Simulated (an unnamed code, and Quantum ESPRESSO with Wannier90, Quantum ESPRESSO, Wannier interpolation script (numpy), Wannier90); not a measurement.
## TiW: Hall conductivities by two programs

Aim: run one cell of TiW through two programs and see how far the Hall conductivities agree.

Method: PBE, plane waves, spinors with spin–orbit coupling; Wannier interpolation, in the unnamed code, and Quantum ESPRESSO with Wannier90.

## (1) The starting structure

Symmetry: Cmmm, No. 65, orthorhombic system. Conventional cell: a = 3.187 Å, b = 4.509 Å, c = 4.468 Å, α = 90.00°, β = 90.00°, γ = 90.00°. Ti has 4 W at 2.74 Å and 4 Ti at 2.76 Å nearest. Nearest to W lie 4 Ti at 2.74 Å and 4 W at 2.76 Å. Farther neighbours are not listed.

The cell is taken from the Materials Project. The cell comes from a database of computed structures and need not be a phase that has been made.

## (2) The state with spin–orbit coupling, the unnamed code

Without spin–orbit coupling the spin Hall conductivity of a non-magnetic crystal vanishes, so the run uses two-component states. It also sets the energy scale for the windows of the Wannier step. A path through the zone is solved too, as a test for the model.

The input, input.yaml:

```yaml
crystal:
  lattice:
    - [1.59372522, -2.2546343387, 0.0]
    - [1.59372522, 2.2546343387, 0.0]
    - [0.0, 0.0, 4.4681168022]
  atoms:
    - { symbol: Ti, position: [0.0, 0.0, 0.0] }
    - { symbol: W, position: [0.5, 0.5, 0.5] }
kpoints:
  mp_grid: { grid: [8, 8, 5] }
  band_path:
    path:
      - [0.0, 0.0, 0.0]
      - [-0.5, 0.5, 0.0]
      - [-0.3749150209, 0.6250849791, 0.0]
      - [0.3749150209, 0.3749150209, 0.0]
      - [0.0, 0.0, 0.0]
      - [0.0, 0.0, 0.5]
    npoints: 15
scf:
  occupations: { method: methfessel_paxton, width: 0.1 }
  n_extra_bands: 28
  max_iter: 120
  mixing: { preconditioner: ldos }
hamiltonian:
  xc: pbe
  pseudopotentials: { kind: nc_fr }
magnetization:
  noncollinear: true
  spin_orbit: true
basis:
  ecutwfc: 910.0
output:
  write_bands: true
  eigenvalues: true
checkpoint:
  write: ck
```

Run with:

```sh
$ dft run input.yaml --threads 2 --pin off --max-ram 6144MiB --backend cpu --events-out ev --progress --plain --runs-dir out
```

Numbers of over 12 decimals in the logs are rounded to 6 here.

Log:

```text
Warning: basis.ecutwfc = 910 eV is below the records' recommended 1142.878222 eV, and the density's cutoff is lower with it unless basis.ecutrho_ratio is high enough to keep the records' density cutoff: compare with a run at a higher cutoff
scf.n_extra_bands = 28 over 26 filled bands (N_el = 26.0): the run solves 54 bands
Engine: dft, aarch64-unknown-linux-gnu
Pseudopotentials: kind: nc_fr
[...]
k-point 0: bands = [... 22 lower, 18.2290, 18.2290, 18.3847, 18.3847, 18.6184, 18.6184, 19.3781, 19.3781, ... 24 higher]
  k-point 1: bands = [... 22 lower, 18.1896, 18.1896, 18.3951, 18.3951, 18.6352, 18.6352, 18.6636, 18.6636, ... 24 higher]
  k-point 2: bands = [... 22 lower, 17.1964, 17.1964, 18.1134, 18.1134, 18.3892, 18.3892, 19.6532, 19.6532, ... 24 higher]
  k-point 62: bands = [... 22 lower, 16.9636, 16.9636, 17.7098, 17.7098, 19.3334, 19.3334, 19.6881, 19.6881, ... 24 higher]
[key lines of the parts left out:]
SCF converged after 7 iterations
Magnetization: |M| = 0.0000 μB,  M = (+0.0000, +0.0000, +0.0000) μB
Free energy (F): -3683.058190 eV
Fermi energy:    17.878919 eV
```

Run time: 39 s. Hardware: 2 threads of Arm Neoverse V2, shared host; peak memory 0.64 GiB.

Read from the output:

```yaml
fermi_energy: 17.88 eV
```

The run, held to time reversal, converged; its Fermi energy lies at 17.88 eV on this program's zero.

The cutoff lies under the one recommended for these potentials, to save time; total energies need not be converged at it.

## (3) Wannier functions

The dense sums are done on a tight-binding model made from this coarse mesh. The frozen window covers the Fermi energy, where the model has to be best; the outer window reaches high to give the trial orbitals states to project on.

Trial orbitals: Ti 4s, Ti 4p, Ti 3d, W 6s, W 6p and W 5d (36 spinor functions). The windows are counted from the Fermi energy of the run before: outer to 39.1 eV above it, frozen to 3.0 eV.

input.yaml, the sections that differ from step 2:

```yaml
kpoints:
  mp_grid: { grid: [8, 8, 5] }
checkpoint:
  read: ck
  post_process_only: true
output:
  wannier:
    kmesh: [5, 5, 3]
    projections:
      - { species: Ti, l: s, shell: 4 }
      - { species: Ti, l: p, shell: 4 }
      - { species: Ti, l: d, shell: 3 }
      - { species: W, l: s, shell: 6 }
      - { species: W, l: p, shell: 6 }
      - { species: W, l: d, shell: 5 }
    seedname: w
    disentanglement:
      window: [10.15, 56.97]
      frozen_window: [10.15, 20.88]
      conv_tol: 1.0e-07
      mix: 1.0
    minimise: true
    conv_tol: 1.0e-05
    max_iter: 1500
    write_tb: true
# crystal, scf, hamiltonian, magnetization, basis: as in step 2
```

Log:

```text
[...]
Ti: the file doesn't list 4p, so it is added from the neutral free atom
W: the file doesn't list 6p, so it is added from the neutral free atom
[...]
Crystal: 2 atoms, lattice volume = 32.110 Å³
Basis set: ecut = 910 eV, 1961 PW (Γ)
Bands: 54, of which v1, the nominal top of the filled ones, is band 26 counted from 1 (25 counted from 0)
Symmetry: 8 space group operations + 8 with time reversal
[...]
WARN: <dir> 94 periodic images of 94 elements of H(R) lie 4.88e-4 to 1.95e-3 Å beyond their element's nearest image, near the 9.77e-4 Å window within which an element is shared among its images; whether they share it moves the interpolated H(k) by 7.4e-3 eV (Frobenius norm, root mean square over the Brillouin zone); at the model's own mesh points H(k) does not change
[key lines of the parts left out:]
Magnetization: |M| = 0.0000 μB,  M = (+0.0000, +0.0000, +0.0000) μB
Free energy (F): -3683.058190 eV
Fermi energy:    17.878919 eV
```

It took 2.1 min on 2 threads; peak memory 1.1 GiB.

Numbers from this step:

```yaml
gauge_invariant_spread: 31.52 Å²
total_spread: 38.29 Å²
line_searches_of_the_spread: 48
subspace_iterations: 127
mean_miss_of_frozen_states_between_mesh_points: 0.006636 eV
```

The run warns that some states missed the solver's threshold; the test on the path below shows whether that reached the model.

## (4) Sums over the zone

Now the model is summed over the zone. Several meshes show the convergence; the finer ones use the symmetry of the state to skip equivalent points.

A script picks the subspace from the projections, lowers the spread by a short descent, and takes spin and orbital operators from the orthonormalised projections. Pairs of states closer than 0.02 eV are damped in the spin and orbital sums (the key broadening serves the optics alone). Meshes are rounded to multiples of the Wannier mesh, and the results are averaged over the point group, which imposes its zeros and equalities. The tops of the windows are set anew from the energies on the Wannier mesh. 

The input, berry.in:

```
seed = w
model = projections
fermi_energy = 17.87892
temperature = 300
threads = 2
electrons = 10
meshes = 20 20 12  40 40 24  60 60 36
reduce_mesh = true
outer_window = 10.15 56.60
frozen_window = 10.15 20.88
subspace_iterations = 15
spread_steps = 150
start = atomic
broadening = 0.2
bands_file = bands.tsv
path = 0 0 0  -0.5 0.5 0  -0.37491502 0.62508498 0  0.37491502 0.37491502 0  0 0 0  0 0 0.5
check_window = 1.5
```

Run with:

```sh
$ python berry.py berry.in
```

Log:

```text
Wannier interpolation of Berry-phase quantities

 bands 86, functions 36, k-points 75 (5 5 3), neighbours 8
 states in the outer window: 60 to 68; frozen: 10 to 18
 subspace: Omega_I = 31.7712 A^2 after 15 iterations; least singular value of the projections 4.04e-02; spread descent 150 steps; share on the trial orbitals 0.9864
 total spread 38.8246 A^2
   n      centre (A)                     spread (A^2)
   1   -0.7761   -0.0011    0.0004     1.1543
   2    0.7777    0.0054    0.0016     1.1551
   3    0.0004   -0.5056   -0.5367     1.1945
   4   -0.0005    0.5218   -0.5378     1.1937
   5    0.7768   -0.0001    0.0003     1.1570
   6   -0.7784    0.0051    0.0015     1.1572
[...]
sums are averaged over 16 operations of the point group (8 with time reversal)
 Fermi level of the model for 10 electrons at 300 K: 17.9208 eV (+42 meV from the typed one)

 bands on the path within 1.5 eV of the Fermi level: miss against the run's own, r.m.s. 22.2 meV, largest 88 meV (802 levels)
 model ready after 23 s

 anomalous Hall conductivity at the Fermi level (S/cm)
   mesh            T = 0: yz          zx          xy    |  T: yz          zx          xy       seconds   points summed
   20   20   12          0.0         0.0         0.0  |         0.0         0.0         0.0       6.2      4800
   40   40   24          0.0         0.0         0.0  |         0.0         0.0         0.0      10.2      7875
   60   60   36          0.0         0.0         0.0  |         0.0         0.0         0.0      28.6     22575
 mesh 20 20 12: spin Hall z:xy x:yz y:zx    -565.7       7.9    -353.6; orbital    4614.0    5073.1    3668.7; Nernst   0.000   0.000   0.000
 mesh 40 40 24: spin Hall z:xy x:yz y:zx    -564.6       3.7    -342.6; orbital    4634.0    5063.1    3652.3; Nernst   0.000   0.000   0.000
 mesh 60 60 36: spin Hall z:xy x:yz y:zx    -568.3       6.0    -348.2; orbital    4623.4    5049.6    3655.1; Nernst   0.000   0.000   0.000
 largest part removed by the averaging on the shifted mesh 20 20 12 (noise of model and mesh): ahc 9, shc 16, ohc 126

 at the Fermi level, T = 300 K: states below 10.001, density of states 2.961 /eV a cell
[...]
plasma energies xx yy zz (eV):    6.674    6.091    6.557
[...]
spin Hall conductivity ((hbar/e) S/cm); rows current, columns field
   x         0.0        0.0        0.0
             0.0        0.0        6.0
             0.0       20.9        0.0
   y         0.0        0.0      367.7
             0.0        0.0        0.0
          -348.2        0.0        0.0
   z         0.0     -568.3        0.0
           620.9        0.0        0.0
             0.0        0.0        0.0
 orbital (atom-centred) Hall conductivity ((hbar/e) S/cm); rows current, columns field
   x         0.0        0.0        0.0
             0.0        0.0     5049.6
             0.0    -3911.8        0.0
   y         0.0        0.0    -2671.8
             0.0        0.0        0.0
          3655.1        0.0        0.0
   z         0.0     4623.4        0.0
         -4550.0        0.0        0.0
             0.0        0.0        0.0
[...]
done after 68 s
```

Elapsed: 69 s, on 2 threads; peak memory 0.44 GiB; 2 min of CPU time.

Counting electrons on the dense mesh moves the Fermi energy by +42 meV from the typed one; the mesh and smearing of the self-consistent run and the miss of the model all enter. All sums of the script use the moved value.

The model follows the run's bands within 1.5 eV of the Fermi energy to 22 meV r.m.s. and 88 meV at worst, inside the 50 and 400 meV that were set as limits.

On the meshes from coarse to fine the spin Hall component z:xy at 300 K reads -566, -565 and -568 (hbar/e) S/cm. The last step changes it by under 1 %, so at the Fermi energy the sum has settled for this model.

T = 300 K, mesh [60, 60, 36]. The spin Hall conductivity by shift of the Fermi energy, zero at the neutral filling; values in (hbar/e) S/cm:

| shift of the Fermi energy (eV) | z:xy | x:yz | y:zx |
| --- | --- | --- | --- |
| -1.50 | -526 | 193 | 102 |
| -1.40 | -605 | 408 | 155 |
| -1.30 | -755 | 399 | 14.3 |
| -1.20 | -775 | 242 | -53.6 |
| -1.10 | -612 | 78.9 | -0.7 |
| -1.00 | -612 | -34 | -14 |
| -0.90 | -627 | -172 | -10.2 |
| -0.80 | -260 | -304 | 132 |
| -0.65 | -73 | -779 | 359 |
| -0.55 | -335 | -828 | 222 |
| -0.45 | -504 | -417 | -137 |
| -0.35 | -588 | -183 | -335 |
| -0.25 | -653 | -72.9 | -450 |
| -0.15 | -682 | 5.1 | -488 |
| -0.05 | -633 | 25.5 | -415 |
| 0.00 | -568 | 6 | -348 |
| 0.05 | -501 | -23 | -296 |
| 0.15 | -402 | -90.6 | -228 |
| 0.25 | -354 | -196 | -218 |
| 0.35 | -343 | -293 | -355 |
| 0.45 | -394 | -304 | -564 |
| 0.55 | -480 | -443 | -654 |
| 0.65 | -593 | -585 | -732 |
| 0.80 | -550 | -545 | -690 |
| 0.90 | -520 | -482 | -565 |
| 1.00 | -505 | -484 | -474 |
| 1.10 | -458 | -466 | -466 |
| 1.20 | -404 | -452 | -559 |
| 1.30 | -333 | -438 | -616 |
| 1.40 | -252 | -428 | -558 |
| 1.50 | -160 | -405 | -480 |

## (5) SCF on spinors, Quantum ESPRESSO

The second program starts from the same cell.

The input, scf.in:

```
&control
  calculation = 'scf', prefix = 'w', outdir = './tmp', pseudo_dir = './pseudo'
/
&system
  ibrav = 0, nat = 2, ntyp = 2
  ecutwfc = 57
  occupations = 'smearing', smearing = 'gauss', degauss = 0.009996
  nbnd = 55
  noncolin = .true., lspinorb = .true.
/
&electrons
  conv_thr = 1e-09, mixing_beta = 0.4, mixing_mode = 'plain', electron_maxstep = 100
/
CELL_PARAMETERS angstrom
 1.59372522 -2.25463434 0.00000000
 1.59372522 2.25463434 0.00000000
 0.00000000 0.00000000 4.46811680
ATOMIC_SPECIES
 Ti 1.0 Ti.upf
 W 1.0 W.upf
ATOMIC_POSITIONS crystal
 Ti 0.00000000 0.00000000 0.00000000
 W 0.50000000 0.50000000 0.50000000
K_POINTS automatic
 8 8 5 0 0 0
```

Run with:

```sh
$ OMP_NUM_THREADS=1 mpirun -n 2 pw.x -nk 2 -in scf.in > scf.out
```

Log:

```text
[excerpt: banner, timings and solver notes left out]
Program PWSCF v.7.5 starts
     bravais-lattice index     =            0
     lattice parameter (alat)  =       5.2176  a.u.
     unit-cell volume          =     216.6909 (a.u.)^3
     number of atoms/cell      =            2
     number of atomic types    =            2
     number of electrons       =        26.00
     number of Kohn-Sham states=           55
[...]
Called by electrons:
     Called by c_bands:
     Called by *egterg:
     Called by h_psi:
     General routines
     Parallel routines
=------------------------------------------------------------------------------=
   JOB DONE.
=------------------------------------------------------------------------------=
=------------------------------------------------------------------------------=
   JOB DONE.
=------------------------------------------------------------------------------=
[key lines of the parts left out:]
!    total energy              =    -270.68850205 Ry
the Fermi energy is    17.8977 ev
convergence has been achieved in  10 iterations
```

This step gave:

| Quantity | Value |
| --- | --- |
| Fermi energy | 17.90 eV |

The run, held to time reversal, converged; its Fermi energy lies at 17.90 eV on this program's zero.

## (6) Non-self-consistent run

This interface needs every point of a uniform mesh, without symmetry, and many empty states for the outer window.

The input, nscf.in:

```
&control
  calculation = 'nscf', prefix = 'w', outdir = './tmp', pseudo_dir = './pseudo', verbosity = 'low'
/
&system
  ibrav = 0, nat = 2, ntyp = 2
  ecutwfc = 57
  occupations = 'smearing', smearing = 'gauss', degauss = 0.009996
  nbnd = 90
  noncolin = .true., lspinorb = .true.
  nosym = .true., noinv = .true.
/
&electrons
  conv_thr = 1e-09, mixing_beta = 0.4, mixing_mode = 'plain', electron_maxstep = 100, diago_full_acc = .true.
/
CELL_PARAMETERS angstrom
 1.59372522 -2.25463434 0.00000000
 1.59372522 2.25463434 0.00000000
 0.00000000 0.00000000 4.46811680
ATOMIC_SPECIES
 Ti 1.0 Ti.upf
 W 1.0 W.upf
ATOMIC_POSITIONS crystal
 Ti 0.00000000 0.00000000 0.00000000
 W 0.50000000 0.50000000 0.50000000
K_POINTS crystal
75
 0.0000000000 0.0000000000 0.0000000000 0.01333333
 0.0000000000 0.0000000000 0.3333333333 0.01333333
 0.0000000000 0.0000000000 0.6666666667 0.01333333
 ... (the rest of the uniform mesh)
```

Run with:

```sh
$ OMP_NUM_THREADS=1 mpirun -n 2 pw.x -nk 2 -in nscf.in > nscf.out
```

Log:

```text
[excerpt: banner, timings and solver notes left out]
[banner, memory and clock lines left out]
     bravais-lattice index     =            0
     lattice parameter (alat)  =       5.2176  a.u.
     unit-cell volume          =     216.6909 (a.u.)^3
     number of atoms/cell      =            2
     number of atomic types    =            2
     number of electrons       =        26.00
     number of Kohn-Sham states=           90
     kinetic-energy cutoff     =      57.0000  Ry
     charge density cutoff     =     228.0000  Ry
[...]
42.0735  42.0735  44.8832  44.8832  45.3887  45.3887  45.8115  45.8115
    46.4342  46.4342  48.8679  48.8679  49.0708  49.0708  49.8467  49.8467
    52.3667  52.3667  52.7598  52.7598  54.1729  54.1729  55.2897  55.2897
    56.7474  56.7474  57.4453  57.4453  57.5459  57.5459  60.3338  60.3338
    62.5628  62.5628
     the Fermi energy is    17.9887 ev
     (compare with:    17.8977 eV, computed in scf)
     XML data file, pseudopotentials, collected wavefunctions
```

## (7) Overlaps, projections and spin matrices

Overlaps between neighbouring points give spreads and the position operator; the spin matrices serve the spin current.

The input, pw2wan.in:

```
&inputpp
  outdir = './tmp', prefix = 'w', seedname = 'w'
  write_mmn = .true., write_amn = .true., write_spn = .true., spn_formatted = .true.
/
```

Run with:

```sh
$ OMP_NUM_THREADS=1 mpirun -n 2 pw2wannier90.x -in pw2wan.in > pw2wannier90.out
```

Log:

```text
[excerpt: banner, timings and solver notes left out]
[banner, memory and clock lines left out]
     Reading nscf_save data
     ./tmp/w.save/
     IMPORTANT: XC functional enforced from input :
     Exchange-correlation= PBE
                           (   1   4   3   4   0   0   0)
     Any further DFT definition will be discarded
     Please, verify this is what you really want
     Reading collected, re-writing distributed wavefunctions
      Spin CASE ( non-collinear )
  Wannier mode is: standalone
  -----------------
  *** Reading nnkp
  -----------------
[...]
0.000000    0.000000    0.000000  1  1  1    1.000000
[... cut ...]
  *** Compute  A projections
  Number of local k points =       75
  AMN calculated
  ---------------
  *** Compute  M
  ---------------
  Number of local k points =       75
  MMN calculated
  ------------------
  *** Compute  Spin
  ------------------
  Number of local k points =       75
  SPIN calculated
  *** Orbital terms are not computed
  *** SHC terms are not computed
  ----------------
  *** Write bands
  ----------------
  *** Plot info is not printed
  *** Parity info is not printed
  ------------
  *** Stop pp
  ------------
     Internal routines:
     Internal routines:
```

## (8) Wannier90

Wannier90 first disentangles the subspace, then fixes the gauge.

The input, w.win:

```
num_wann = 36
num_bands = 74
exclude_bands = 1-16
dis_win_max = 60.51
dis_froz_max = 20.9
dis_num_iter = 200
dis_conv_tol = 1e-7
dis_mix_ratio = 0.8
num_iter = 200
conv_tol = 1e-6
conv_window = 4
num_print_cycles = 50
guiding_centres = true
spinors = true
spn_formatted = true
write_u_matrices = true
begin projections
f=0.000000,0.000000,0.000000:s;p;d
f=0.500000,0.500000,0.500000:s;p;d
end projections
begin unit_cell_cart
ang
 1.59372522 -2.25463434 0.00000000
 1.59372522 2.25463434 0.00000000
 0.00000000 0.00000000 4.46811680
end unit_cell_cart
begin atoms_frac
Ti 0.00000000 0.00000000 0.00000000
W 0.50000000 0.50000000 0.50000000
end atoms_frac
mp_grid = 5 5 3
begin kpoints
 0.0000000000 0.0000000000 0.0000000000
 0.0000000000 0.0000000000 0.3333333333
 0.0000000000 0.0000000000 0.6666666667
 ... (the rest of the uniform mesh)
end kpoints
```

Run with:

```sh
$ OMP_NUM_THREADS=1 mpirun -n 2 wannier90.x w > wannier90.out
```

Log:

```text
[excerpt: banners, tables of k-points and intermediate centres left out]
                                    SYSTEM
                                    ------
                              Lattice Vectors (Ang)
                    a_1     1.593725  -2.254634   0.000000
                    a_2     1.593725   2.254634   0.000000
                    a_3     0.000000   0.000000   4.468117
                   Unit Cell Volume:      32.11028  (Ang^3)
                        Reciprocal-Space Vectors (Ang^-1)
                    b_1     1.971226  -1.393393   0.000000
[...]
 All done: wannier90 exiting
```

Numbers from this step:

| Quantity | Value |
| --- | --- |
| gauge-invariant spread | 30.04 Å² |
| diagonal spread | 0.006873 Å² |
| off-diagonal spread | 5.885 Å² |
| total spread | 35.93 Å² |

Interpolated by postw90 (geninterp) along a path through the zone, the model misses the run's bands near the Fermi energy by 16 meV r.m.s. (84 meV at most).

(Continued in part 2 of 2.)

[Logs and program files are shortened in this print: banners, set-up blocks, solver, clock and traceback lines can be left out without a mark of their own.]

[Logs are printed without paths, hosts, clocks, repeated set-up lines and the standing remarks that a program may print on its own settings, such as how far it seeks lower states.]

[Hosts, paths, dates, database ids (printed as entryN), source tags and the programs' standing remarks are cut or masked in the printed files.]

[Where a cell is said to come from a database of computed structures, the database is the Materials Project.]

[Lattice constants of own cells that a recipe calls measured were typed without a cited source.]
